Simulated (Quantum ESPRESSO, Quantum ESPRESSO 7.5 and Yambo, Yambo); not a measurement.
# Excitons of LiBr (Fm-3m) on ever denser meshes

Aim: the absorption spectrum of LiBr (Fm-3m) with electron-hole interaction, and what each part of the kernel does.

Program: Quantum ESPRESSO 7.5 and Yambo 5.3.0. Level of theory: PBE and many-body steps on it, plane waves. Results are calculated unless marked as measured.

This is a report of a sequence of runs, with most program output left out.

**1. Set-up**

Symmetry: Fm-3m, No. 225, cubic system. Conventional cell: a = 5.501 Å, b = 5.501 Å, c = 5.501 Å, α = 90.00°, β = 90.00°, γ = 90.00°. Nearest to Li lie 6 Br at 2.75 Å. Br has 6 Li at 2.75 Å nearest. Farther neighbours and most contacts between anions are not listed.

The cell and positions come from the Crystallography Open Database and are kept as given unless a step says otherwise.

**2. Empty states on the mesh, 6×6×6 mesh, 183 bands**

This step: Quantum ESPRESSO 7.5; DFT, PBE, plane waves, norm-conserving pseudopotentials.

The sums over transitions need many empty states on a uniform mesh; this step solves for them.

pw.in reads:

```
&control
  calculation = 'nscf'
  prefix = 'x'
  outdir = 'o'
  pseudo_dir = 'pseudo'
/
&system
  ibrav = 0
  nat = 2
  ntyp = 2
  ecutwfc = 76.0
  nbnd = 183
  force_symmorphic = .true.
/
&electrons
  conv_thr = 1e-9
  electron_maxstep = 80
  diago_full_acc = .true.
  diago_thr_init = 5e-6
/
ATOMIC_SPECIES
  Li 6.94 Li.upf
  Br 79.904 Br.upf
CELL_PARAMETERS angstrom
  0.0000000000 2.7506500000 2.7506500000
  2.7506500000 0.0000000000 2.7506500000
  2.7506500000 2.7506500000 0.0000000000
ATOMIC_POSITIONS crystal
  Li 0.0000000000 0.0000000000 0.0000000000
  Br 0.5000000000 0.5000000000 0.5000000000
K_POINTS automatic
  6 6 6 0 0 0
```

Command:

```bash
> OMP_NUM_THREADS=1 mpirun -n 4 pw.x -nk 4 -in pw.in > pw.out
```

It took 9.1 s on 4 MPI ranks of AMD EPYC 9R45, shared host; peak memory 0.43 GiB; 36 s of CPU time.

Numbers from this step:

- gap: 4.938 eV
- k of the valence top: 0, 0, 0
- k of the conduction bottom: 0, 0, 0
- least direct gap: 4.938 eV
- k points computed: 16
- lowest point of the top converged band, above the valence top: 140.2566 eV

On this mesh the gap is 4.938 eV.

The density comes from a self-consistent run that is not shown.

**3. Conversion and set-up**

This step: Yambo 5.3.0; conversion and set-up on PBE, plane waves, norm-conserving pseudopotentials.

The states are converted to the many-body program's format and the q mesh is built.

Command:

```bash
> (cd o/x.save; p2y > p2y.log; mv SAVE ../..); yambo > setup.log
```

**4. Screening and self-energy, 6×6×6 mesh, 183 bands, screening to 210.9 eV**

G0W0 replaces the xc potential by the self-energy, built once from these orbitals. Only a window of levels is corrected, while the sums run over the empty bands that the input names.

This step: G0W0 on PBE, plane waves, norm-conserving pseudopotentials.

gw1.in reads:

```
HF_and_locXC
gw0
dyson
ppa
em1d
rim_cut
RandQpts= 1000000
RandGvec= 1 RL
EXXRLvcs= 76 Ry
VXCRLvcs= 304 Ry
Chimod= "HARTREE"
% BndsRnXp
 1 | 183 |
%
NGsBlkXp= 15.5 Ry
% LongDrXp
 1 | 1 | 1 |
%
% GbndRnge
 1 | 183 |
%
DysSolver= "n"
ExtendOut
PPAPntXp= 27.21138 eV
% QPkrange
 1 | 1 | 9 | 12 |
%
```

Command:

```bash
> OMP_NUM_THREADS=1 mpirun -n 4 yambo -F gw1.in -J gw1 -C gw1 > gw1.log
```

This step gave:

```yaml
g0w0_gap_on_the_points_computed: 7.895 eV
starting_gap_on_the_mesh: 4.938 eV
k_of_the_valence_top: 0, 0, 0
k_of_the_conduction_bottom: 0, 0, 0
least_direct_g0w0_gap_on_the_computed_points: 7.895 eV
```

The gap on the mesh goes from 4.94 eV to 7.90 eV, a correction of +2.96 eV.

The gap opens by 2.957 eV; the next steps shift the empty bands rigidly by 2.957 eV.

**5. Excitons**

Light makes an electron and a hole together. The Bethe-Salpeter equation adds their screened attraction and their exchange, in a window of bands around the gap.

This step: Bethe-Salpeter equation on PBE with a scissors shift, plane waves, norm-conserving pseudopotentials.

bse3.in reads:

```
optics
bss
bse
em1s
dipoles
rim_cut
RandQpts= 1000000
RandGvec= 1 RL
Chimod= "HARTREE"
BSKmod= "SEX"
BSEmod= "resonant"
BSSmod= "d"
BSENGexx= 30 Ry
BSENGBlk= 6 Ry
% BSEQptR
 1 | 1 |
%
% BSEBands
 8 | 16 |
%
% BEnRange
 0 | 13 | eV
%
% BDmRange
 0.1 | 0.1 | eV
%
BEnSteps= 131
% BLongDir
 1 | 0 | 0 |
%
% BndsRnXs
 1 | 90 |
%
NGsBlkXs= 6 Ry
% LongDrXs
 1 | 1 | 1 |
%
% KfnQP_E
 2.957 | 1.0 | 1.0 |
%
WRbsWF
```

Command:

```bash
> OMP_NUM_THREADS=1 mpirun -n 4 yambo -F bse3.in -J bse3 -C bse3 > bse3.log
```

Numbers from this step:

- transitions in the window: 3888
- direct gap of the transition levels: 7.895 eV
- lowest state: 7.255 eV
- first strong exciton (over a fiftieth of the strongest listed): 7.255 eV
- binding of the lowest state below the direct gap: 0.6405 eV
- Coulomb term of one mesh cell: 0.6217 eV

The binding is 1.0 times the screened Coulomb term of one mesh cell (0.62 eV), so it is not shown settled.

The lowest state lies at 7.255 eV, 0.640 eV under the direct gap.

Lines within 3 meV are set at the lowest of them, and the highest group, which the list may cut short, is left out. Lines of the exciton spectrum (strongest = 100):

| position (eV) | lines merged | strength, relative |
| --- | --- | --- |
| 7.255 | 3 | 41 |
| 7.804 | 3 | 100 |
| 8.148 | 3 | 0.0 |
| 8.155 | 3 | 0.0 |
| 8.161 | 2 | 0.0 |
| 8.169 | 2 | 0.0 |
| 8.232 | 3 | 0.0 |
| 8.239 | 3 | 10 |

The ε₂ has structure finer than the step of the table below, so its rows give means over 0.5 eV, whole bins alone (the curve runs from 0 to 13 eV). Peaks (eV: height): BSE 7.30: 8.46, 7.80: 22.5, 9.20: 7.35, 10.60: 10.4; no electron-hole interaction 8.80: 4.66, 9.90: 7.11, 10.50: 10.8, 11.80: 10.3, 12.40: 9.51.

Field along x; broadening 0.1 eV; transition window only. Limits: finite bands, cutoff and mesh; no spin-orbit coupling; exciton not shown settled in the k mesh. The ε₂ by photon energy; means over each step:

| photon energy (eV) | BSE | no electron-hole interaction |
| --- | --- | --- |
| 0.5 | 0.0137 | 0.00917 |
| 1.0 | 0.0155 | 0.0101 |
| 1.5 | 0.0177 | 0.0112 |
| 2.0 | 0.0205 | 0.0125 |
| 2.5 | 0.0240 | 0.0141 |
| 3.0 | 0.0285 | 0.0160 |
| 3.5 | 0.0345 | 0.0183 |
| 4.0 | 0.0429 | 0.0211 |
| 4.5 | 0.0550 | 0.0248 |
| 5.0 | 0.0740 | 0.0297 |
| 5.5 | 0.107 | 0.0362 |
| 6.0 | 0.174 | 0.0457 |
| 6.5 | 0.376 | 0.0604 |
| 7.0 | 2.88 | 0.0874 |
| 7.5 | 7.06 | 0.191 |
| 8.0 | 8.83 | 0.541 |
| 8.5 | 3.31 | 1.47 |
| 9.0 | 5.93 | 3.53 |
| 9.5 | 4.47 | 3.40 |
| 10.0 | 3.15 | 6.22 |
| 10.5 | 7.73 | 7.37 |
| 11.0 | 5.77 | 3.19 |
| 11.5 | 3.46 | 7.54 |
| 12.0 | 3.12 | 7.01 |
| 12.5 | 1.97 | 7.33 |

The program warns that the window of bands cuts a degenerate level, which breaks the symmetry of states and spectrum.

**6. Triplet (no exchange term)**

bse4.in, as its differences from bse3.in of step 5:

```diff
@@ -12,3 +12,3 @@
 BSSmod= "d"
-BSENGexx= 30 Ry
+BSENGexx= 1 RL
 BSENGBlk= 6 Ry
@@ -18,6 +18,6 @@
 % BSEBands
- 8 | 16 |
+ 8 | 15 |
 %
 % BEnRange
- 0 | 13 | eV
+ 0 | 11 | eV
 %
@@ -26,3 +26,3 @@
 %
-BEnSteps= 131
+BEnSteps= 111
 % BLongDir
```

Command:

```bash
> OMP_NUM_THREADS=1 mpirun -n 4 yambo -F bse4.in -J bse4,bse3_W -C bse4 > bse4.log
```

The lowest triplet lies at 7.194 eV; without spin-orbit coupling triplets are dark, so no spectrum is read.

The program warns that the window of bands cuts a degenerate level, which breaks the symmetry of states and spectrum.

**7. Beyond Tamm-Dancoff**

bse5.in, as its differences from bse4.in of step 6:

```diff
@@ -10,5 +10,5 @@
 BSKmod= "SEX"
-BSEmod= "resonant"
+BSEmod= "coupling"
 BSSmod= "d"
-BSENGexx= 1 RL
+BSENGexx= 30 Ry
 BSENGBlk= 6 Ry
@@ -18,3 +18,3 @@
 % BSEBands
- 8 | 15 |
+ 8 | 13 |
 %
```

Command:

```bash
> OMP_NUM_THREADS=1 mpirun -n 4 yambo -F bse5.in -J bse5,bse3_W -C bse5 > bse5.log
```

Numbers from this step:

```yaml
transitions_in_the_window: 1944
direct_gap_of_the_transition_levels: 7.895 eV
lowest_state: 7.259 eV
first_strong_exciton_over_a_fiftieth_of_the_strongest_listed: 7.259 eV
binding_of_the_lowest_state_below_the_direct_gap: 0.6363 eV
coulomb_term_of_one_mesh_cell: 0.6217 eV
```

The binding is 1.0 times the screened Coulomb term of one mesh cell (0.62 eV), so it is not shown settled.

The lowest state lies at 7.259 eV, 0.636 eV under the direct gap.

Field along x; broadening 0.1 eV; transition window only. Limits: finite bands, cutoff and mesh; no spin-orbit coupling; exciton not shown settled in the k mesh. The ε₂ by photon energy; read off at these points:

| photon energy (eV) | BSE | no electron-hole interaction |
| --- | --- | --- |
| 0.00 | 0 | 0 |
| 0.30 | 0.00144 | 8.5e-4 |
| 0.60 | 0.00289 | 0.00170 |
| 0.90 | 0.00440 | 0.00258 |
| 1.20 | 0.00597 | 0.00348 |
| 1.50 | 0.00764 | 0.00442 |
| 1.80 | 0.00944 | 0.0054 |
| 2.10 | 0.0114 | 0.00644 |
| 2.40 | 0.0136 | 0.00756 |
| 2.70 | 0.0161 | 0.00877 |
| 3.00 | 0.0189 | 0.0101 |
| 3.30 | 0.0222 | 0.0115 |
| 3.60 | 0.0260 | 0.0131 |
| 3.90 | 0.0307 | 0.0150 |
| 4.20 | 0.0364 | 0.0170 |
| 4.50 | 0.0436 | 0.0194 |
| 4.80 | 0.0528 | 0.0221 |
| 5.10 | 0.0651 | 0.0254 |
| 5.40 | 0.0823 | 0.0293 |
| 5.60 | 0.0979 | 0.0324 |
| 5.90 | 0.132 | 0.0379 |
| 6.20 | 0.189 | 0.0450 |
| 6.50 | 0.305 | 0.0544 |
| 6.80 | 0.626 | 0.0676 |
| 7.10 | 2.76 | 0.0881 |
| 7.30 | 7.73 | 0.110 |
| 7.40 | 3.93 | 0.127 |
| 7.70 | 9.34 | 0.284 |
| 7.80 | 20.3 | 0.528 |
| 8.00 | 5.27 | 0.546 |
| 8.30 | 3.10 | 0.438 |
| 8.60 | 2.51 | 1.60 |
| 8.90 | 4.85 | 3.90 |
| 9.20 | 6.97 | 1.79 |
| 9.50 | 4.35 | 4.06 |
| 9.80 | 3.36 | 6.06 |
| 10.10 | 2.15 | 6.74 |
| 10.40 | 6.63 | 10.1 |
| 10.60 | 8.95 | 6.96 |
| 10.70 | 7.56 | 3.88 |
| 11.00 | 4.62 | 2.37 |

The program warns that the window of bands cuts a degenerate level, which breaks the symmetry of states and spectrum.

**8. Finite momentum (q 2)**

bse6.in, as its differences from bse5.in of step 7:

```diff
@@ -10,3 +10,3 @@
 BSKmod= "SEX"
-BSEmod= "coupling"
+BSEmod= "resonant"
 BSSmod= "d"
@@ -15,6 +15,6 @@
 % BSEQptR
- 1 | 1 |
+ 2 | 2 |
 %
 % BSEBands
- 8 | 13 |
+ 8 | 14 |
 %
```

Command:

```bash
> OMP_NUM_THREADS=1 mpirun -n 4 yambo -F bse6.in -J bse6,bse3_W -C bse6 > bse6.log
```

Numbers from this step:

| Property | Result |
| --- | --- |
| transitions in the window | 2592 |
| lowest state | 7.325 eV |
| first strong exciton (over a fiftieth of the strongest listed) | 7.854 eV |

The lowest state lies at 7.325 eV.

The ε₂ has structure finer than the step of the table below, so its rows give means over 0.5 eV, whole bins alone (the curve runs from 0 to 11 eV). Peaks (eV: height): BSE 7.90: 14.2, 8.60: 6.73, 9.90: 8.25, 10.30: 8.35; no electron-hole interaction 10.10: 6.01, 10.60: 5.38.

Longitudinal response along q; broadening 0.1 eV; transition window only; momentum transfer q number 2. Limits: finite bands, cutoff and mesh; no spin-orbit coupling; exciton not shown settled in the k mesh. The ε₂ by photon energy; means over each step:

| photon energy (eV) | BSE | no electron-hole interaction |
| --- | --- | --- |
| 0.5 | 0.0109 | 0.00742 |
| 1.0 | 0.0123 | 0.00816 |
| 1.5 | 0.0140 | 0.00902 |
| 2.0 | 0.0160 | 0.0100 |
| 2.5 | 0.0185 | 0.0112 |
| 3.0 | 0.0217 | 0.0126 |
| 3.5 | 0.0259 | 0.0143 |
| 4.0 | 0.0315 | 0.0165 |
| 4.5 | 0.0394 | 0.0191 |
| 5.0 | 0.0508 | 0.0225 |
| 5.5 | 0.0689 | 0.0269 |
| 6.0 | 0.101 | 0.0328 |
| 6.5 | 0.167 | 0.0412 |
| 7.0 | 0.365 | 0.0539 |
| 7.5 | 2.54 | 0.0751 |
| 8.0 | 8.24 | 0.119 |
| 8.5 | 5.70 | 0.357 |
| 9.0 | 3.04 | 1.17 |
| 9.5 | 4.03 | 2.96 |
| 10.0 | 6.86 | 5.16 |
| 10.5 | 7.20 | 4.60 |

The program warns that the window of bands cuts a degenerate level, which breaks the symmetry of states and spectrum.

**9. Finite momentum (q 3)**

bse7.in, as its differences from bse6.in of step 8:

```diff
@@ -15,3 +15,3 @@
 % BSEQptR
- 2 | 2 |
+ 3 | 3 |
 %
```

Command:

```bash
> OMP_NUM_THREADS=1 mpirun -n 4 yambo -F bse7.in -J bse7,bse3_W -C bse7 > bse7.log
```

Numbers from this step:

```yaml
transitions_in_the_window: 2592
lowest_state: 7.449 eV
first_strong_exciton_over_a_fiftieth_of_the_strongest_listed: 8.199 eV
```

The lowest state lies at 7.449 eV.

The ε₂ has structure finer than the step of the table below, so its rows give means over 0.5 eV, whole bins alone (the curve runs from 0 to 11 eV). Peaks (eV: height): BSE 8.60: 6.12, 10.40: 9.75, 10.70: 8.16.

Longitudinal response along q; broadening 0.1 eV; transition window only; momentum transfer q number 3. Limits: finite bands, cutoff and mesh; no spin-orbit coupling; exciton not shown settled in the k mesh. The ε₂ by photon energy; means over each step:

| photon energy (eV) | BSE | no electron-hole interaction |
| --- | --- | --- |
| 0.5 | 0.00687 | 0.00498 |
| 1.0 | 0.00764 | 0.00544 |
| 1.5 | 0.00854 | 0.00596 |
| 2.0 | 0.00962 | 0.00657 |
| 2.5 | 0.0109 | 0.00728 |
| 3.0 | 0.0125 | 0.00810 |
| 3.5 | 0.0145 | 0.00908 |
| 4.0 | 0.0171 | 0.0103 |
| 4.5 | 0.0204 | 0.0117 |
| 5.0 | 0.0249 | 0.0134 |
| 5.5 | 0.0313 | 0.0156 |
| 6.0 | 0.0407 | 0.0185 |
| 6.5 | 0.0561 | 0.0222 |
| 7.0 | 0.0850 | 0.0272 |
| 7.5 | 0.159 | 0.0344 |
| 8.0 | 0.726 | 0.0455 |
| 8.5 | 3.77 | 0.0651 |
| 9.0 | 2.53 | 0.120 |
| 9.5 | 2.77 | 0.404 |
| 10.0 | 4.38 | 1.19 |
| 10.5 | 7.86 | 2.04 |

The program warns that the window of bands cuts a degenerate level, which breaks the symmetry of states and spectrum.

**10. RPA with local fields (no direct term)**

bse8.in reads:

```
optics
bss
bse
em1s
dipoles
rim_cut
RandQpts= 1000000
RandGvec= 1 RL
Chimod= "HARTREE"
BSKmod= "HARTREE"
BSEmod= "resonant"
BSSmod= "h"
BSENGexx= 30 Ry
BSENGBlk= 6 Ry
% BSEQptR
 1 | 1 |
%
% BSEBands
 8 | 16 |
%
% BEnRange
 0 | 13 | eV
%
% BDmRange
 0.1 | 0.1 | eV
%
BEnSteps= 131
% BLongDir
 1 | 0 | 0 |
%
% BndsRnXs
 1 | 90 |
%
NGsBlkXs= 6 Ry
% LongDrXs
 1 | 1 | 1 |
%
% KfnQP_E
 2.957 | 1.0 | 1.0 |
%
BSHayTrs= -0.02
```

Command:

```bash
> OMP_NUM_THREADS=1 mpirun -n 4 yambo -F bse8.in -J bse8,bse3_W -C bse8 > bse8.log
```

This step gave:

* transitions in the window: 3888
* direct gap of the transition levels: 7.895 eV

The ε₂ has structure finer than the step of the table below, so its rows give means over 0.25 eV, whole bins alone (the curve runs from 0 to 13 eV). Peaks (eV: height): BSE 8.800: 3.81, 10.100: 5.39, 10.500: 8.97, 11.900: 5.81, 12.600: 4.92; no electron-hole interaction 8.800: 4.66, 9.900: 7.11, 10.500: 10.8, 11.800: 10.3, 12.400: 9.51.

Field along x; broadening 0.1 eV; transition window only. Limits: finite bands, cutoff and mesh; no spin-orbit coupling. ε₂ against photon energy; means over each step:

| photon energy (eV) | BSE | no electron-hole interaction |
| --- | --- | --- |
| 0.25 | 0.00744 | 0.00874 |
| 0.50 | 0.00778 | 0.00916 |
| 0.75 | 0.00815 | 0.00962 |
| 1.00 | 0.00854 | 0.0101 |
| 1.25 | 0.00897 | 0.0106 |
| 1.50 | 0.00943 | 0.0112 |
| 1.75 | 0.00992 | 0.0118 |
| 2.00 | 0.0105 | 0.0125 |
| 2.25 | 0.0111 | 0.0133 |
| 2.50 | 0.0117 | 0.0141 |
| 2.75 | 0.0124 | 0.0150 |
| 3.00 | 0.0132 | 0.0159 |
| 3.25 | 0.0140 | 0.0170 |
| 3.50 | 0.0150 | 0.0182 |
| 3.75 | 0.0161 | 0.0196 |
| 4.00 | 0.0173 | 0.0211 |
| 4.25 | 0.0186 | 0.0228 |
| 4.50 | 0.0201 | 0.0248 |
| 4.75 | 0.0219 | 0.0270 |
| 5.00 | 0.0239 | 0.0296 |
| 5.25 | 0.0262 | 0.0326 |
| 5.50 | 0.0290 | 0.0361 |
| 5.75 | 0.0322 | 0.0404 |
| 6.00 | 0.0362 | 0.0455 |
| 6.25 | 0.0412 | 0.0519 |
| 6.50 | 0.0476 | 0.0600 |
| 6.75 | 0.0561 | 0.0709 |
| 7.00 | 0.0683 | 0.0863 |
| 7.25 | 0.0883 | 0.111 |
| 7.50 | 0.135 | 0.167 |
| 7.75 | 0.384 | 0.453 |
| 8.00 | 0.506 | 0.588 |
| 8.25 | 0.342 | 0.436 |
| 8.50 | 0.808 | 1.10 |
| 8.75 | 2.90 | 3.72 |
| 9.00 | 3.30 | 3.87 |
| 9.25 | 1.61 | 1.97 |
| 9.50 | 2.61 | 3.62 |
| 9.75 | 3.72 | 5.25 |
| 10.00 | 4.93 | 6.73 |
| 10.25 | 4.20 | 6.17 |
| 10.50 | 7.46 | 9.05 |
| 10.75 | 3.95 | 3.55 |
| 11.00 | 1.83 | 2.72 |
| 11.25 | 2.74 | 5.24 |
| 11.50 | 3.46 | 7.49 |
| 11.75 | 4.34 | 9.56 |
| 12.00 | 4.24 | 6.31 |
| 12.25 | 2.82 | 6.68 |
| 12.50 | 4.34 | 8.12 |
| 12.75 | 4.05 | 5.23 |

The program warns that the window of bands cuts a degenerate level, which breaks the symmetry of states and spectrum.

**11. Bands beyond the database**

bse9.in reads:

```
optics
bss
bse
em1s
dipoles
rim_cut
RandQpts= 1000000
RandGvec= 1 RL
Chimod= "HARTREE"
BSKmod= "SEX"
BSEmod= "resonant"
BSSmod= "d"
BSENGexx= 30 Ry
BSENGBlk= 6 Ry
% BSEQptR
 1 | 1 |
%
% BSEBands
 10 | 203 |
%
% BEnRange
 0 | 11 | eV
%
% BDmRange
 0.1 | 0.1 | eV
%
BEnSteps= 111
% BLongDir
 1 | 0 | 0 |
%
% BndsRnXs
 1 | 90 |
%
NGsBlkXs= 6 Ry
% LongDrXs
 1 | 1 | 1 |
%
% KfnQP_E
 2.957 | 1.0 | 1.0 |
%
WRbsWF
```

Command:

```bash
> OMP_NUM_THREADS=1 mpirun -n 4 yambo -F bse9.in -J bse9,bse3_W -C bse9 > bse9.log
```

The run stopped with an error.

The fault put into this input: bands beyond the database.

**12. Empty states on the mesh, 8×8×8 mesh, 53 bands**

This step: Quantum ESPRESSO 7.5; DFT, PBE, plane waves, norm-conserving pseudopotentials.

Edit pw.in of step 2 so:

```diff
@@ -11,3 +11,3 @@
   ecutwfc = 76.0
-  nbnd = 183
+  nbnd = 53
   force_symmorphic = .true.
@@ -31,2 +31,2 @@
 K_POINTS automatic
-  6 6 6 0 0 0
+  8 8 8 0 0 0
```

Command:

```bash
> OMP_NUM_THREADS=1 mpirun -n 4 pw.x -nk 4 -in pw.in > pw.out
```

The job ended after 4.6 s (4 MPI ranks; peak memory 0.28 GiB).

Numbers from this step:

```yaml
gap: 4.938 eV
k_of_the_valence_top: 0, 0, 0
k_of_the_conduction_bottom: 0, 0, 0
least_direct_gap: 4.938 eV
k_points_computed: 29
lowest_point_of_the_top_converged_band_above_the_valence_top: 51.3903 eV
```

On this mesh the gap is 4.938 eV.

**13. Conversion and set-up**

This step: Yambo 5.3.0; conversion and set-up on PBE, plane waves, norm-conserving pseudopotentials.

Command:

```bash
> (cd o/x.save; p2y > p2y.log; mv SAVE ../..); yambo > setup.log
```

**14. k mesh (8×8×8)**

This step: Bethe-Salpeter equation on PBE with a scissors shift, plane waves, norm-conserving pseudopotentials.

bse11.in reads:

```
optics
bss
bse
em1s
dipoles
rim_cut
RandQpts= 1000000
RandGvec= 1 RL
Chimod= "HARTREE"
BSKmod= "SEX"
BSEmod= "resonant"
BSSmod= "h"
BSENGexx= 30 Ry
BSENGBlk= 4 Ry
% BSEQptR
 1 | 1 |
%
% BSEBands
 8 | 15 |
%
% BEnRange
 0 | 12 | eV
%
% BDmRange
 0.1 | 0.1 | eV
%
BEnSteps= 121
% BLongDir
 1 | 0 | 0 |
%
% BndsRnXs
 1 | 53 |
%
NGsBlkXs= 4 Ry
% LongDrXs
 1 | 1 | 1 |
%
% KfnQP_E
 2.957 | 1.0 | 1.0 |
%
BSHayTrs= -0.02
```

Command:

```bash
> OMP_NUM_THREADS=1 mpirun -n 4 yambo -F bse11.in -J bse11 -C bse11 > bse11.log
```

Numbers from this step:

```
transitions in the window           : 7680
direct gap of the transition levels : 7.895 eV
```

The ε₂ has structure finer than the step of the table below, so its rows give means over 0.5 eV, whole bins alone (the curve runs from 0 to 12 eV). Peaks (eV: height): BSE 7.40: 10.9, 7.70: 14.7, 8.20: 10.7, 8.90: 6.41, 9.60: 8.49, 10.60: 10.2; no electron-hole interaction 9.00: 4.23, 9.60: 6.43, 10.50: 9.27, 11.60: 7.15.

Field along x; broadening 0.1 eV; transition window only. Limits: finite bands, cutoff and mesh; no spin-orbit coupling; exciton not shown settled in the k mesh. ε₂ against photon energy; means over each step:

| photon energy (eV) | BSE | no electron-hole interaction |
| --- | --- | --- |
| 0.5 | 0.0135 | 0.00896 |
| 1.0 | 0.0153 | 0.00988 |
| 1.5 | 0.0175 | 0.0110 |
| 2.0 | 0.0202 | 0.0122 |
| 2.5 | 0.0237 | 0.0138 |
| 3.0 | 0.0281 | 0.0156 |
| 3.5 | 0.0341 | 0.0178 |
| 4.0 | 0.0423 | 0.0206 |
| 4.5 | 0.0542 | 0.0242 |
| 5.0 | 0.0727 | 0.0288 |
| 5.5 | 0.104 | 0.0351 |
| 6.0 | 0.167 | 0.0440 |
| 6.5 | 0.340 | 0.0576 |
| 7.0 | 1.77 | 0.0811 |
| 7.5 | 9.09 | 0.149 |
| 8.0 | 8.02 | 0.396 |
| 8.5 | 3.84 | 1.21 |
| 9.0 | 4.04 | 3.11 |
| 9.5 | 5.81 | 4.70 |
| 10.0 | 3.90 | 4.92 |
| 10.5 | 7.70 | 7.47 |
| 11.0 | 4.64 | 5.32 |
| 11.5 | 3.43 | 6.66 |

The window of bands is narrower than in the first exciton run, so this row is not like for like with it.

The program warns that the window of bands cuts a degenerate level, which breaks the symmetry of states and spectrum.

(Part 1 of 2 ends here.)

[Paths, hosts, dates, memory and timing lines, banners, echoed tables and standing remarks are left out of the program output.]

[Logs are printed without paths, hosts, clocks, repeated set-up lines and the standing remarks that a program may print on its own settings, such as how far it seeks lower states.]

[Runs of the session that timed out or met a known fault of the program may be left out.]

[Hosts, paths, dates, database ids (printed as entryN), source tags and the programs' standing remarks are cut or masked in the printed files.]
